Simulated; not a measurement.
# Quasiparticle gap of Zr3N4 (I-43d)

How far does one-shot GW move the HSE06 gap of Zr3N4 (I-43d)?

Method: HSE06, then G0W0 on it, plane waves, PAW, in the unnamed code.

## Step 1: Set-up

The structure is cubic, space group I-43d (No. 220). Conventional cell: a = 6.740 Å, b = 6.740 Å, c = 6.740 Å, α = 90.00°, β = 90.00°, γ = 90.00°. Zr has 8 N at 2.19 to 2.49 Å nearest. N has 6 Zr at 2.19 to 2.49 Å nearest. Farther neighbours and most contacts between anions are not listed.

As a file:

```xyz
14
Lattice="-3.3700 3.3700 3.3700 3.3700 -3.3700 3.3700 3.3700 3.3700 -3.3700" Properties=species:S:1:pos:R:3 pbc="T T T"
Zr    2.5275    0.0000    1.6850
Zr    1.6850    2.5275    0.0000
Zr    0.8425    0.0000    5.0550
Zr    5.0550    0.8425    0.0000
Zr    0.0000    1.6850    2.5275
Zr    0.0000    5.0550    0.8425
N     0.4246    0.4246    0.4246
N    -1.2604    1.2604    4.6304
N    -0.4246    2.9454    0.4246
N     4.6304   -1.2604    1.2604
N     0.4246   -0.4246    2.9454
N     2.1096    2.1096    2.1096
N     2.9454    0.4246   -0.4246
N     1.2604    4.6304   -1.2604
```

The cell and positions come from the Crystallography Open Database and are kept as given unless a step says otherwise.

The logs state that the PAW files were generated under PBE.

## Step 2: HSE06 levels on the mesh and at listed points

HSE06 mixes in a quarter of exact exchange at short range.

This step: DFT, HSE06, plane waves, PAW; PAW set soft_1.

input.yaml reads:

```yaml
crystal:
  lattice:
    - [-3.37, 3.37, 3.37]
    - [3.37, -3.37, 3.37]
    - [3.37, 3.37, -3.37]
  atoms:
    - { symbol: Zr, position: [0.25, 0.625, 0.375] }
    - { symbol: Zr, position: [0.375, 0.25, 0.625] }
    - { symbol: Zr, position: [0.75, 0.875, 0.125] }
    - { symbol: Zr, position: [0.125, 0.75, 0.875] }
    - { symbol: Zr, position: [0.625, 0.375, 0.25] }
    - { symbol: Zr, position: [0.875, 0.125, 0.75] }
    - { symbol: "N", position: [0.126, 0.126, 0.126] }
    - { symbol: "N", position: [0.874, 0.5, 0.0] }
    - { symbol: "N", position: [0.5, 0.0, 0.374] }
    - { symbol: "N", position: [0.0, 0.874, 0.5] }
    - { symbol: "N", position: [0.374, 0.5, 0.0] }
    - { symbol: "N", position: [0.626, 0.626, 0.626] }
    - { symbol: "N", position: [0.0, 0.374, 0.5] }
    - { symbol: "N", position: [0.5, 0.0, 0.874] }
kpoints:
  mp_grid: { grid: [4, 4, 4] }
  band_path:
    path:
      - [0.0, 0.0, 0.0]
      - [0.5, -0.5, 0.5]
      - [0.0, 0.0, 0.5]
      - [0.25, 0.25, 0.25]
    npoints: 1
hamiltonian:
  xc: hse06
  pseudopotentials: { kind: paw, paw: { folder: soft_1 } }
scf:
  occupations: { method: fixed }
  n_extra_bands: 8
output:
  eigenvalues: true
```

The run is started by

```sh
$ dft run input.yaml --threads 2 --pin off --max-ram 73728MiB --backend cuda --events-out ev --progress --plain --runs-dir out --devices 1 --max-vram 13GiB
```

Numbers of over 12 decimals in the logs are rounded to 6 here.

Log:

```text
scf.n_extra_bands = 8 over 56 filled bands (N_el = 112.0): the run solves 64 bands
GPUs: using 1 of 1 available (devices: 1).
Engine: dft, x86_64-unknown-linux-gnu
Pseudopotentials: kind: paw
Pseudopotential: Zr, paw, valence charge 12, recommended cutoff 420 eV (normal), soft_1/Zr.paw
Pseudopotential: N, paw, valence charge 5, recommended cutoff 420 eV (normal), soft_1/N.paw
Functional definition: HSE06
  parameter a = 0.25
  parameter omega = 0.11/bohr
  exchange = pbe_x - a*pbe_x_sr(omega) + a*exact_x_sr(omega)
  correlation = pbe_c
davidson cushion auto → on  (no smearing: the cushion is to keep the highest requested band from converging to the state above it; pin scf.eigensolver.cushion to override)
device memory: the entry about to start is reckoned to put 2.3 GiB on a device that reports 48.1 GiB free (of which the cap on the GPU budget leaves the run 13.0 GiB)
GPU FFT provider: cuFFT
GPU libraries: cuBLAS 13.8.2, cuFFT 12.4.0, cuSOLVER 12.3.4
Crystal: 14 atoms, lattice volume = 153.091 Å³
Basis set: ecut = 420 eV, 3043 PW (Γ)
Bands: 64, of which v1, the nominal top of the filled ones, is band 56 counted from 1 (55 counted from 0)
Symmetry: 24 space group operations
Space group: I-43d (ITA 220), of the structure as read, at distance tolerance 5.3e-5 Å
k-points: 8 of 64 (time reversal used)
Non-local potential: Zr, projectors of the file, l = 0: 3, l = 1: 2, l = 2: 2, l = 3: 1
Non-local potential: N, projectors of the file, l = 0: 2, l = 1: 2, l = 2: 1
PAW form: soft (Blöchl's): semilocal exchange-correlation on the pseudo side does not see the compensation charge
PAW frozen core: Zr, regenerated for the run's functional, and the local potential with it (the file was generated under x = pbe(κ = 0.804, μ = 0.219515), c = pbe(β = 0.066725))
PAW frozen core: N, regenerated for the run's functional, and the local potential with it (the file was generated under x = pbe(κ = 0.804, μ = 0.219515), c = pbe(β = 0.066725))
PAW one-centre angular grid: Zr, 590 points (default); XC on 64 Gauss nodes
PAW one-centre angular grid: N, 110 points (default); XC on 64 Gauss nodes
Initial density: superposition of atomic densities (chi_scale 0.1, normalization cell, long waves kept (reshape's long-wave potential 0.00 eV rms))
Initial wavefunctions: pseudopotential atomic-orbital guess
GPU buffer pool allocated for 64000 grid points (all kernels)
GPU transforms: local potential and band sums: pruned to the plane-wave sphere, on 40×40×40
Functional: x = pbe(κ = 0.804, μ = 0.219515), c = pbe(β = 0.066725), warm-up for x = pbe(κ = 0.804, μ = 0.219515) + 0.25 (exact − pbe) at short range (hse, ω = 0.207870 Å⁻¹), c = pbe(β = 0.066725); HSE06 as pw.x's `hse` composes it (authors' and Libxc's form: `xc: wpbeh`)
SCF iter   1: F=—  HF=-28197.831337 eV  |F-HF|=—  |Δ(HF+E_count)|=         —  Δρ=7.57e-2  dr2=1.07e1  ethr=1.00e-1  ⟨swp⟩=3.0  Hψ=1564  notcnv=0
preconditioner: auto → none  [insulator: Δε(μ)=1.599 eV  Ē_g=16.202 eV  n_scr=42 (ndim 8)  ℏωp=30.0 eV  f_vac=0.000]
SCF iter   2: F=—  HF=-28197.754733 eV  |F-HF|=—  |Δ(HF+E_count)|=   7.66e-2  Δρ=8.00e-2  dr2=9.41e0  ethr=9.52e-3  ⟨swp⟩=4.1  Hψ=1543  notcnv=0
iter 3 solved again at ethr=3.24e-4 eV; its pass at ethr=8.41e-3 eV (dr2=3.63e-1 eV) is discarded
SCF iter   3: F=—  HF=-28195.878152 eV  |F-HF|=—  |Δ(HF+E_count)|=    1.88e0  Δρ=2.02e-2  dr2=3.49e-1  ethr=3.24e-4  ⟨swp⟩=2.9  Hψ=2535  notcnv=0
SCF iter   4: F=—  HF=-28195.919420 eV  |F-HF|=—  |Δ(HF+E_count)|=   4.13e-2  Δρ=2.45e-3  dr2=3.81e-3  ethr=3.11e-4  ⟨swp⟩=2.0  Hψ=1128  notcnv=0
SCF iter   5: F=—  HF=-28195.923001 eV  |F-HF|=—  |Δ(HF+E_count)|=   3.58e-3  Δρ=9.42e-4  dr2=1.37e-3  ethr=3.40e-6  ⟨swp⟩=4.1  Hψ=1625  notcnv=0
SCF iter   6: F=—  HF=-28195.922842 eV  |F-HF|=—  |Δ(HF+E_count)|=   1.59e-4  Δρ=4.50e-4  dr2=3.75e-4  ethr=1.22e-6  ⟨swp⟩=3.4  Hψ=1430  notcnv=0
SCF iter   7: F=—  HF=-28195.922770 eV  |F-HF|=—  |Δ(HF+E_count)|=   7.21e-5  Δρ=1.95e-4  dr2=6.96e-5  ethr=3.34e-7  ⟨swp⟩=2.0  Hψ=1128  notcnv=0
SCF iter   8: F=-28195.922759 eV  HF=-28195.922760 eV  |F-HF|=5.09e-7  |Δ(HF+E_count)|=   1.02e-5  Δρ=2.16e-5  dr2=6.86e-7  ethr=6.21e-8  ⟨swp⟩=3.9  Hψ=1381  notcnv=0
SCF 1 stopped early in 8 iterations: F = -28195.922759 eV  dr2 = 6.86e-7
  greatest PAW one-centre occupation: 0.997 electrons in one spin orbital (limit 2), on the Zr atom at site 5 (counted from 0), in its partial waves of l = 0
device memory: the entry about to start is reckoned to put 2.9 GiB on a device that reports 48.0 GiB free (of which the cap on the GPU budget leaves the run 13.0 GiB)
GPU FFT provider: cuFFT
GPU libraries: cuBLAS 13.8.2, cuFFT 12.4.0, cuSOLVER 12.3.4
Initial density: handed on by an earlier stage of this run
Initial wavefunctions: those handed on with the density
GPU buffer pool allocated for 64000 grid points (all kernels)
GPU transforms: local potential and band sums: pruned to the plane-wave sphere, on 40×40×40
Functional: x = pbe(κ = 0.804, μ = 0.219515) + 0.25 (exact − pbe) at short range (hse, ω = 0.207870 Å⁻¹), c = pbe(β = 0.066725); HSE06 as pw.x's `hse` composes it (authors' and Libxc's form: `xc: wpbeh`)
Exchange kernel: α = 0.2500, screened, ω = 0.2079 Å⁻¹, Wigner–Seitz truncation, v(0) = 1046.6098 eV·Å³, q-mesh 4×4×4, nearest image of the exchange supercell L = 23.35 Å, pair-density grid 24×24×24, without the augmentation charges, whose exchange is taken in its separable form by FFT convolution over the k-point mesh (sized by the pseudopotential files, 32×32×32 at the most), smooth part of the exact exchange by density-matrix convolution in up to 3.36 GiB of GPU memory as planned if the GPU has room (build and FFT work areas not counted)
Frozen-core exchange: fock
SCF iter   1: F=—  HF=-28209.959912 eV  |F-HF|=—  |Δ(HF+E_count)|=         —  Δρ=1.28e-2  dr2=4.16e-1  ethr=6.12e-9  ⟨swp⟩=9.9  Hψ=3593  notcnv=0
preconditioner: auto → none  [insulator: Δε(μ)=1.742 eV  Ē_g=18.131 eV  n_scr=42 (ndim 8)  ℏωp=30.0 eV  f_vac=0.000]
SCF iter   2: F=—  HF=-28209.826291 eV  |F-HF|=—  |Δ(HF+E_count)|=   1.34e-1  Δρ=3.09e-3  dr2=2.47e-2  ethr=6.12e-9  ⟨swp⟩=7.2  Hψ=3152  notcnv=0
SCF iter   3: F=—  HF=-28209.893882 eV  |F-HF|=—  |Δ(HF+E_count)|=   6.76e-2  Δρ=2.16e-3  dr2=1.02e-2  ethr=6.12e-9  ⟨swp⟩=7.4  Hψ=2991  notcnv=0
SCF iter   4: F=—  HF=-28209.890801 eV  |F-HF|=—  |Δ(HF+E_count)|=   3.08e-3  Δρ=2.89e-4  dr2=1.60e-4  ethr=6.12e-9  ⟨swp⟩=5.5  Hψ=2462  notcnv=0
SCF iter   5: F=-28209.892250 eV  HF=-28209.892265 eV  |F-HF|=1.58e-5  |Δ(HF+E_count)|=   1.46e-3  Δρ=1.90e-4  dr2=3.20e-5  ethr=6.12e-9  ⟨swp⟩=5.6  Hψ=2213  notcnv=0
SCF 2 stopped early in 5 iterations: F = -28209.892250 eV  dr2 = 3.20e-5
  greatest PAW one-centre occupation: 0.999 electrons in one spin orbital (limit 2), on the Zr atom at site 5 (counted from 0), in its partial waves of l = 0
hybrid outer 1: dexx = +8.709e-2 eV, tail = 1.53e-4 eV
GPU FFT provider: cuFFT
GPU libraries: cuBLAS 13.8.2, cuFFT 12.4.0, cuSOLVER 12.3.4
GPU buffer pool allocated for 64000 grid points (all kernels)
GPU transforms: local potential and band sums: pruned to the plane-wave sphere, on 40×40×40
Exchange kernel: α = 0.2500, screened, ω = 0.2079 Å⁻¹, Wigner–Seitz truncation, v(0) = 1046.6098 eV·Å³, q-mesh 4×4×4, nearest image of the exchange supercell L = 23.35 Å, pair-density grid 24×24×24, without the augmentation charges, whose exchange is taken in its separable form by FFT convolution over the k-point mesh (sized by the pseudopotential files, 32×32×32 at the most), smooth part of the exact exchange by density-matrix convolution in up to 3.36 GiB of GPU memory as planned if the GPU has room (build and FFT work areas not counted)
Frozen-core exchange: fock
SCF iter   1: F=—  HF=-28209.891357 eV  |F-HF|=—  |Δ(HF+E_count)|=         —  Δρ=3.05e-5  dr2=7.70e-7  ethr=6.83e-7  ⟨swp⟩=3.0  Hψ=1161  notcnv=0
preconditioner: auto → none  [insulator: Δε(μ)=1.571 eV  Ē_g=18.124 eV  n_scr=42 (ndim 8)  ℏωp=30.0 eV  f_vac=0.000]
SCF iter   2: F=—  HF=-28209.891361 eV  |F-HF|=—  |Δ(HF+E_count)|=   3.74e-6  Δρ=2.91e-5  dr2=1.20e-6  ethr=4.59e-10  ⟨swp⟩=5.2  Hψ=1951  notcnv=0
SCF iter   3: F=—  HF=-28209.891361 eV  |F-HF|=—  |Δ(HF+E_count)|=   2.65e-7  Δρ=1.00e-5  dr2=1.09e-7  ethr=4.59e-10  ⟨swp⟩=3.1  Hψ=1440  notcnv=0
SCF iter   4: F=-28209.891361 eV  HF=-28209.891361 eV  |F-HF|=6.77e-9  |Δ(HF+E_count)|=  1.27e-10  Δρ=2.02e-6  dr2=4.14e-8  ethr=5.99e-11  ⟨swp⟩=3.1  Hψ=1437  notcnv=0
SCF 3 converged in 4 iterations: F = -28209.891361 eV  dr2 = 4.14e-8
  greatest PAW one-centre occupation: 0.999 electrons in one spin orbital (limit 2), on the Zr atom at site 3 (counted from 0), in its partial waves of l = 0
hybrid outer 2: dexx = +2.893e-6 eV, tail = 9.67e-8 eV, Δε = 1.73e-3 eV (about 5.65e-5 eV left of the loop's levels)
device memory: the entry about to start is reckoned to put 1.2 GiB on a device that reports 52.8 GiB free (of which the cap on the GPU budget leaves the run 13.0 GiB)
NSCF: frozen V_eff on 4 k-points
hybrid SCF converged: 2 outer / 9 inner (+8 warm-up), last move |dexx| = 2.89e-6 eV, tail = 9.67e-8 eV
Stability not checked: this state was not tested for a lower state beside it, because the functional holds exact exchange (a hybrid, or Hartree-Fock), whose exchange loop this test does not read (fock_operator; see scf.lower_state_search)
Free energy (F): -28209.891361 eV
Frozen-core exchange: fock
Harris-Foulkes:  -28209.891361 eV  (|F-HF|=6.77e-9)
Internal energy: -28209.891361 eV  (E = F + TS)
E sigma→0 (E₀):  -28209.891361 eV
Fermi energy:    15.663450 eV
--- Per-component energies (eV) ---
  E_band       = -295.952168
  E_kinetic    = 2940.432808
  E_local      = -3585.549649  (includes V_loc(G=0)·N_el)
  E_nonlocal   = 702.537921
  E_hartree    = 1141.263256
  E_xc         = -1141.368862
  E_vxc        = -1371.766274  (∫ρ·V_xc dr)
  E_exx        = -298.739870  (= α·E_x^exact, valence–valence)
  E_paw        = -18793.467145  (= ΣΔE_a)
  E_vpaw       = -666.659617  (= ΣTr[D̂ρ^β])
  E_aug_tail   = 0.006281  (compensation charges beyond the density's cutoff)
  E_ewald      = -9172.464309
  E_core_change = -2.541792  (= ΣΔE_core)
  E_smearing   = -0.000000  (= −TS)
  E_closure    = -0.000000  (closes the sum)
  Σ components = -28209.891361   (vs F -28209.891361, Δ=0.00e0)
--- Band table (eV; the first three rows and the last of 8) ---
  k-point 0: bands = [... 52 lower, 14.2621, 15.6634, 15.6634, 15.6634, 17.2344, 17.2344, 18.1113, 18.1113, ... 4 higher]
  k-point 1: bands = [... 52 lower, 14.2481, 14.6754, 15.0972, 15.3480, 17.9829, 18.1153, 18.6827, 18.6953, ... 4 higher]
  k-point 2: bands = [... 52 lower, 14.0007, 14.0007, 14.6929, 14.6929, 18.9329, 18.9329, 18.9881, 18.9881, ... 4 higher]
  k-point 7: bands = [... 52 lower, 15.0342, 15.0342, 15.0342, 15.0342, 20.1736, 20.1736, 20.1736, 20.1736, ... 4 higher]
```

Wall time 35 s (1 × NVIDIA H100 80GB HBM3 (shared by 6 runs) with 2 threads of AMD EPYC 7R13 (Zen 3), shared host); peak memory 1.6 GiB.

Numbers from this step:

- gap: 1.571 eV
- valence top at: Γ
- conduction bottom at: Γ
- least direct gap: 1.571 eV
- exact-exchange fraction: 0.25

Over mesh and listed points the gap is 1.571 eV, direct, at k = Γ.

(Part 1 of 2 ends here.)

[Paths, hosts, dates, memory and timing lines, banners, echoed tables and standing remarks are left out of the program output.]

[Logs are printed without paths, hosts, clocks, repeated set-up lines and the standing remarks that a program may print on its own settings, such as how far it seeks lower states.]

[Runs of the session that timed out or met a known fault of the program may be left out.]

[Cells called generated may have been cut or substituted from an entry of the Crystallography Open Database or the Materials Project.]

[Hosts, paths, dates, database ids (printed as entryN), source tags and the programs' standing remarks are cut or masked in the printed files.]

[Where an RPA ε∞ is given, it is that of the G0W0 mesh and is not shown converged in it. Names of k-points follow the symmetry that the program found, which can be lower than the space group named. Band edges on a path are those of the sampled points; other points can move an edge, and change direct to indirect where valleys lie close.]

[Hybrid gaps are those of their k-mesh and are not shown converged in it.]
